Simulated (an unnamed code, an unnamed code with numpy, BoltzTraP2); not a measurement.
## BN: |S| of holes against n = N_ionised, fitted and tested on a withheld row

System: BN, 1 B and 1 N in the cell, space group F-43m. Cell as run: a = 2.564, b = 2.564, c = 2.564 Å, angles 60.0, 60.0, 60.0°, 2 atoms. From the study “BN: polar coupling, polarons and model mobilities”.

Method: DFT LDA, scalar-relativistic, plane waves, PAW (unnamed code). Settings shared by all rows: cutoff 420 eV. The relaxation-time mobilities include in-scattering, computed again from the inputs after a first pass without it. The continuum model cannot tell whether a carrier traps itself on a few atoms, as holes do in many halides and oxides. Two models stand side by side: the polaron model dresses the carrier and counts polar modes alone, while the relaxation-time model keeps the bare mass and adds acoustic and impurity scattering, so their mobilities need not agree. Hellwarth's formula also reads low where kT is well under the phonon energy, by about 3kT/2ħω. These are closed-form models on parabolic, isotropic bands, good for trends.

Parabolic valleys; elastic rates added, polar scattering with in-scattering (Rode's ladder).

The table, with one value held back:

| n = N_ionised (cm⁻³) | \|S\| of holes (μV/K) |
| --- | --- |
| 1.000e15 | 1146 |
| 1.000e16 | ? |
| 1.000e17 | 794 |
| 1.000e18 | 620 |
| 1.000e19 | 415 |
| 1.000e20 | 189 |

Q: Fit the rows given and predict the |S| of holes at n = N_ionised = 1.000e16 cm⁻³.

**Law.** For a non-degenerate semiconductor the Seebeck coefficient moves by (k/e) ln 10 = 198 μV/K for each decade of carriers, a straight line in log10 n. Only rows with |S| over 200 μV/K (a picked bound, near the onset of degeneracy) and past any maximum of |S| are used. In symbols, S = c0 + c1 log10 n, with |S| of holes in μV/K.

**Fit.** Least squares on 4 rows: the means are 17.25 for log10 n and 743.75 for the value; the sums about the means are Sxx = 8.75 and Sxy = -1585.75. So c1 = Sxy/Sxx = -181.23 and c0 = 743.75 − c1 × 17.25 = 3869.94.

| n = N_ionised (cm⁻³) | log10 n | computed | fit | computed − fit |
| --- | --- | --- | --- | --- |
| 1.000e15 | 15 | 1146 | 1151.5 | -5.5 |
| 1.000e17 | 17 | 794 | 789.0 | 5.0 |
| 1.000e18 | 18 | 620 | 607.8 | 12.2 |
| 1.000e19 | 19 | 415 | 426.6 | -11.6 |

The slope is -181 μV/K a decade, 91 % of the non-degenerate 198.

**Prediction.** At n = N_ionised = 1.000e16 cm⁻³, log10 n = 16, so the law predicts 970.3 μV/K. The computed value is 962 μV/K, 8.3 below the prediction (0.9 % of it). The row lies between fitted rows, so this is an interpolation. The miss is about equal to the rms residual of the fit, 9.2.

Measured cost of this study's runs, whether or not they are used above (LDA, BN, 2 atoms), all on 4 threads of Arm Neoverse V2, shared host:

| program | run | k-mesh | cutoff | dense mesh | runs | wall time |
| --- | --- | --- | --- | --- | --- | --- |
| unnamed code | SCF | 8×8×8 | 420 eV | – | 1 | 0.66 s |
| unnamed code | SCF | 12×12×12 | 420 eV | – | 1 | 0.36 s |
| unnamed code | SCF, dense-mesh levels and bands, from a saved state | 12×12×12 | 420 eV | 24×24×24 | 1 | 1.2 s |
| unnamed code | SCF and states at listed k-points, from a saved state | 12×12×12 | 420 eV | – | 1 | 0.6 s |
| BoltzTraP2 | BoltzTraP2 interpolation and integration | – | – | 24×24×24 | 1 | 6.9 s |
| unnamed code | SCF and states at listed k-points | 8×8×8 | 420 eV | – | 4 | 0.27 to 0.39 s each |
| unnamed code | relaxation of atoms and states at listed k-points | 8×8×8 | 420 eV | – | 2 | 0.72 to 0.93 s each |
| unnamed code | DFPT phonons | 12×12×12 | 420 eV | – | 1 | 2.8 s |

[Hosts, paths, dates, database ids (printed as entryN), source tags and the programs' standing remarks are cut or masked in the printed files.]
